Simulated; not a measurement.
# Fe2As: which magnetic order is lowest

Aim: find out whether Fe2As carries moments, and which collinear order costs least.

Program: an electronic-structure code. Level of theory: PBEsol; plane-wave spin-polarised DFT, collinear, default PAW files, self-consistent single point. Results are calculated unless marked as measured.

This is a report of a sequence of runs, with most program output left out.

The database entry behind the starting cell is an old determination (1935), so it need not match the best structure at ambient conditions.

In doubt: warnings of the run leave room for a lower electronic state (step 3), so energies may not be the lowest and differences between runs may mislead.

### Step 1. Set-up

It takes space group P4/nmm (No. 129, tetragonal). The conventional cell has a = 3.627 Å, b = 3.627 Å, c = 5.973 Å, α = 90.00°, β = 90.00°, γ = 90.00°. Fe has 4 As at 2.41 Å and 8 Fe at 2.56 to 2.68 Å nearest. Fe has 5 As at 2.42 to 2.59 Å and 4 Fe at 2.68 Å nearest. As has 9 Fe at 2.41 to 2.59 Å nearest. Farther neighbours are not listed.

### Step 2. Order 1, typed as ferro ++++

The density is converged from the given moments; the state reached depends on that start.

All moments start parallel, the simplest order.

The input, input.yaml:

```yaml
crystal:
  lattice:
    - [3.627, 0.0, 0.0]
    - [0.0, 3.627, 0.0]
    - [0.0, 0.0, 5.973]
  atoms:
    - { symbol: Fe, position: [0.0, 0.0, 0.0], spin: 2.8 }
    - { symbol: Fe, position: [0.5, 0.5, 0.0], spin: 2.8 }
    - { symbol: Fe, position: [0.0, 0.5, 0.33], spin: 2.8 }
    - { symbol: Fe, position: [0.5, 0.0, 0.67], spin: 2.8 }
    - { symbol: As, position: [0.0, 0.5, 0.735] }
    - { symbol: As, position: [0.5, 0.0, 0.265] }
magnetization:
  spin_polarized: true
kpoints:
  mp_grid: { grid: [12, 12, 8] }
hamiltonian:
  xc: pbesol
scf:
  occupations: { method: fermi_dirac, width: 0.1 }
  lower_state_search: "off"
checkpoint:
  write: ground.run
  compress: false
  write_wavefunctions: false
  write_every: 100000
```

The run is started by

```bash
$ dft run input.yaml --threads 4 --pin off --max-ram 15360MiB --backend cpu --events-out ev --progress --plain --runs-dir out
```

Wall time 38 s (4 threads of Arm Neoverse V1, shared host); peak memory 1.1 GiB; 2.4 min of CPU time.

Site moment by atom:

```tsv
atom	site moment (μB)
Fe1	1.07
Fe2	1.07
Fe3	2.29
Fe4	2.29
As5	-0.05
As6	-0.05
```

The run ends ferromagnetic, with moments up to 2.29 μB.

### Step 3. Start 2: antiferro +−+−

Opposed moments come next; the k mesh has the same density, so that energies compare.

input.yaml, the sections that differ from step 2:

```yaml
crystal:
  lattice:
    - [3.627, 0.0, 0.0]
    - [0.0, 3.627, 0.0]
    - [0.0, 0.0, 5.973]
  atoms:
    - { symbol: Fe, position: [0.0, 0.0, 0.0], spin: 2.8 }
    - { symbol: Fe, position: [0.5, 0.5, 0.0], spin: -2.8 }
    - { symbol: Fe, position: [0.0, 0.5, 0.33], spin: 2.8 }
    - { symbol: Fe, position: [0.5, 0.0, 0.67], spin: -2.8 }
    - { symbol: As, position: [0.0, 0.5, 0.735] }
    - { symbol: As, position: [0.5, 0.0, 0.265] }
# magnetization, kpoints, hamiltonian, scf, checkpoint: as in step 2
```

Wall time 3.8 min (4 threads); peak memory 1.7 GiB; 15 min of CPU time.

Site moment by atom:

```tsv
atom	site moment (μB)
Fe1	0.00
Fe2	0.00
Fe3	2.23
Fe4	-2.23
As5	-0.01
As6	0.01
```

The run ends antiferromagnetic, with moments up to 2.23 μB; some typed moments fell under 0.15 μB, 64.9 meV an atom above the first run in free energy.

### Step 4. Start 3: antiferro q=(0,1/2,0) +−+−+−−+

Wavevectors q are in fractions of the reciprocal vectors of the first cell as typed.

The cell is doubled to 12 atoms to hold this order.

input.yaml, the sections that differ from step 3:

```yaml
crystal:
  lattice:
    - [3.627, 0.0, 0.0]
    - [0.0, 7.254, 0.0]
    - [0.0, 0.0, 5.973]
  atoms:
    - { symbol: Fe, position: [0.0, 0.0, 0.0], spin: 2.8 }
    - { symbol: Fe, position: [0.0, 0.5, 0.0], spin: -2.8 }
    - { symbol: Fe, position: [0.5, 0.25, 0.0], spin: 2.8 }
    - { symbol: Fe, position: [0.5, 0.75, 0.0], spin: -2.8 }
    - { symbol: Fe, position: [0.0, 0.25, 0.33], spin: 2.8 }
    - { symbol: Fe, position: [0.0, 0.75, 0.33], spin: -2.8 }
    - { symbol: Fe, position: [0.5, 0.0, 0.67], spin: -2.8 }
    - { symbol: Fe, position: [0.5, 0.5, 0.67], spin: 2.8 }
    - { symbol: As, position: [0.0, 0.25, 0.735] }
    - { symbol: As, position: [0.0, 0.75, 0.735] }
    - { symbol: As, position: [0.5, 0.0, 0.265] }
    - { symbol: As, position: [0.5, 0.5, 0.265] }
kpoints:
  mp_grid: { grid: [12, 6, 8] }
# magnetization, hamiltonian, scf, checkpoint: as in step 3
```

Elapsed: 4.4 min, on 4 threads; peak memory 3.6 GiB; 18 min of CPU time.

Site moment by atom:

```tsv
atom	site moment (μB)
Fe1	1.14
Fe2	-1.14
Fe3	1.46
Fe4	-1.46
Fe5	2.33
Fe6	-2.33
Fe7	-2.24
Fe8	2.24
As9	-0.02
As10	0.02
As11	0.00
As12	0.00
```

The run ends antiferromagnetic, with moments up to 2.33 μB, 33.6 meV an atom above the first run in free energy.

### Step 5. Order 4, typed as antiferro q=(0,1/2,0) +−+−+−+−

This order needs a doubled cell of 12 atoms.

Changes to input.yaml since step 4:

```diff
@@ -12,4 +12,4 @@
     - { symbol: Fe, position: [0.0, 0.75, 0.33], spin: -2.8 }
-    - { symbol: Fe, position: [0.5, 0.0, 0.67], spin: -2.8 }
-    - { symbol: Fe, position: [0.5, 0.5, 0.67], spin: 2.8 }
+    - { symbol: Fe, position: [0.5, 0.0, 0.67], spin: 2.8 }
+    - { symbol: Fe, position: [0.5, 0.5, 0.67], spin: -2.8 }
     - { symbol: As, position: [0.0, 0.25, 0.735] }
```

It took 2.1 min on 4 threads; peak memory 3.7 GiB; 8.4 min of CPU time.

The run ends antiferromagnetic, with moments up to 2.26 μB, 37.7 meV an atom above the first run in free energy.

### Step 6. Order 5, typed as antiferro q=(0,1/2,0) +−+−−+−+

The cell is doubled to 12 atoms to hold this order.

input.yaml, the sections that differ from step 5:

```yaml
crystal:
  lattice:
    - [3.627, 0.0, 0.0]
    - [0.0, 7.254, 0.0]
    - [0.0, 0.0, 5.973]
  atoms:
    - { symbol: Fe, position: [0.0, 0.0, 0.0], spin: 2.8 }
    - { symbol: Fe, position: [0.0, 0.5, 0.0], spin: -2.8 }
    - { symbol: Fe, position: [0.5, 0.25, 0.0], spin: 2.8 }
    - { symbol: Fe, position: [0.5, 0.75, 0.0], spin: -2.8 }
    - { symbol: Fe, position: [0.0, 0.25, 0.33], spin: -2.8 }
    - { symbol: Fe, position: [0.0, 0.75, 0.33], spin: 2.8 }
    - { symbol: Fe, position: [0.5, 0.0, 0.67], spin: -2.8 }
    - { symbol: Fe, position: [0.5, 0.5, 0.67], spin: 2.8 }
    - { symbol: As, position: [0.0, 0.25, 0.735] }
    - { symbol: As, position: [0.0, 0.75, 0.735] }
    - { symbol: As, position: [0.5, 0.0, 0.265] }
    - { symbol: As, position: [0.5, 0.5, 0.265] }
# magnetization, kpoints, hamiltonian, scf, checkpoint: as in step 5
```

Wall time 1.9 min (4 threads); peak memory 3.7 GiB.

The run ends antiferromagnetic, with moments up to 2.29 μB, 46.0 meV an atom above the first run in free energy.

### Step 7. Order 6, typed as antiferro q=(0,0,1/2) +−−++−+−

The cell is doubled to 12 atoms to hold this order.

This run holds the same structure in another cell (b 7.254 → 3.627 Å, c 5.973 → 11.946 Å).

input.yaml, the sections that differ from step 6:

```yaml
crystal:
  lattice:
    - [3.627, 0.0, 0.0]
    - [0.0, 3.627, 0.0]
    - [0.0, 0.0, 11.946]
  atoms:
    - { symbol: Fe, position: [0.0, 0.0, 0.0], spin: 2.8 }
    - { symbol: Fe, position: [0.0, 0.0, 0.5], spin: -2.8 }
    - { symbol: Fe, position: [0.5, 0.5, 0.0], spin: -2.8 }
    - { symbol: Fe, position: [0.5, 0.5, 0.5], spin: 2.8 }
    - { symbol: Fe, position: [0.0, 0.5, 0.165], spin: 2.8 }
    - { symbol: Fe, position: [0.0, 0.5, 0.665], spin: -2.8 }
    - { symbol: Fe, position: [0.5, 0.0, 0.335], spin: 2.8 }
    - { symbol: Fe, position: [0.5, 0.0, 0.835], spin: -2.8 }
    - { symbol: As, position: [0.0, 0.5, 0.3675] }
    - { symbol: As, position: [0.0, 0.5, 0.8675] }
    - { symbol: As, position: [0.5, 0.0, 0.1325] }
    - { symbol: As, position: [0.5, 0.0, 0.6325] }
kpoints:
  mp_grid: { grid: [12, 12, 4] }
# magnetization, hamiltonian, scf, checkpoint: as in step 6
```

It took 2 min on 4 threads; peak memory 3.1 GiB; 7.7 min of CPU time.

The run ends antiferromagnetic, with moments up to 2.32 μB, 68.6 meV an atom above the first run in free energy.

### Step 8. The states side by side

Lowest of the starts tried; no proof of the ground state; «order kept» is no where a typed moment turned over or fell under 0.15 μB. Ranking, by row:

```tsv
typed order	final state	order kept	energy over the lowest (meV an atom)	energy (meV a magnetic atom)	largest moment (μB)	net moment (μB a cell)	atoms
ferro ++++	ferromagnetic	yes	0	0	2.293	6.592	6
antiferro q=(0,1/2,0) +-+-+--+	antiferromagnetic	yes	33.6	50.4	2.33	0	12
antiferro q=(0,1/2,0) +-+-+-+-	antiferromagnetic	yes	37.7	56.55	2.257	0	12
antiferro q=(0,1/2,0) +-+--+-+	antiferromagnetic	yes	45.99	68.99	2.29	0	12
antiferro +-+-	antiferromagnetic	no	64.91	97.36	2.233	0	6
antiferro q=(0,0,1/2) +--++-+-	antiferromagnetic	yes	68.55	102.8	2.318	0	12
```

### Step 9. Outcome

| Quantity | Value |
| --- | --- |
| lowest state found | ferromagnetic (typed ferro ++++) |
| largest site moment in that state | 2.29 μB |
| net moment a cell in that state | 6.59 μB |
| next state | antiferromagnetic, 50.4 meV a magnetic atom higher |

Of the runs that finished, the ferromagnetic state from the start «ferro ++++» lies lowest, with moments up to 2.29 μB, 50 meV a magnetic atom below the next, an antiferromagnetic state. 1 of 6 starts lost or turned typed moments, so their energies belong to the state reached, not the one typed.

To bear in mind: Only free energies at a smearing of 0.1 eV are compared; with states at the Fermi level the differences shift at zero width. Only 6 distinct end states were reached, which is no proof of the ground state: further patterns and wavevectors are not in the ranking. The cell is a database entry; whether it is the phase that this substance takes at low temperature was not checked, so the results belong to this structure alone. The program's own search for lower states was off in the run that this rests on.

[Logs and program files are shortened in this print: banners, set-up blocks, solver, clock and traceback lines can be left out without a mark of their own.]

[Logs are printed without paths, hosts, clocks, repeated set-up lines and the standing remarks that a program may print on its own settings, such as how far it seeks lower states.]

[Hosts, paths, dates, database ids (printed as entryN), source tags and the programs' standing remarks are cut or masked in the printed files.]

[Where a cell is said to come from a database of computed structures, the database is the Materials Project.]
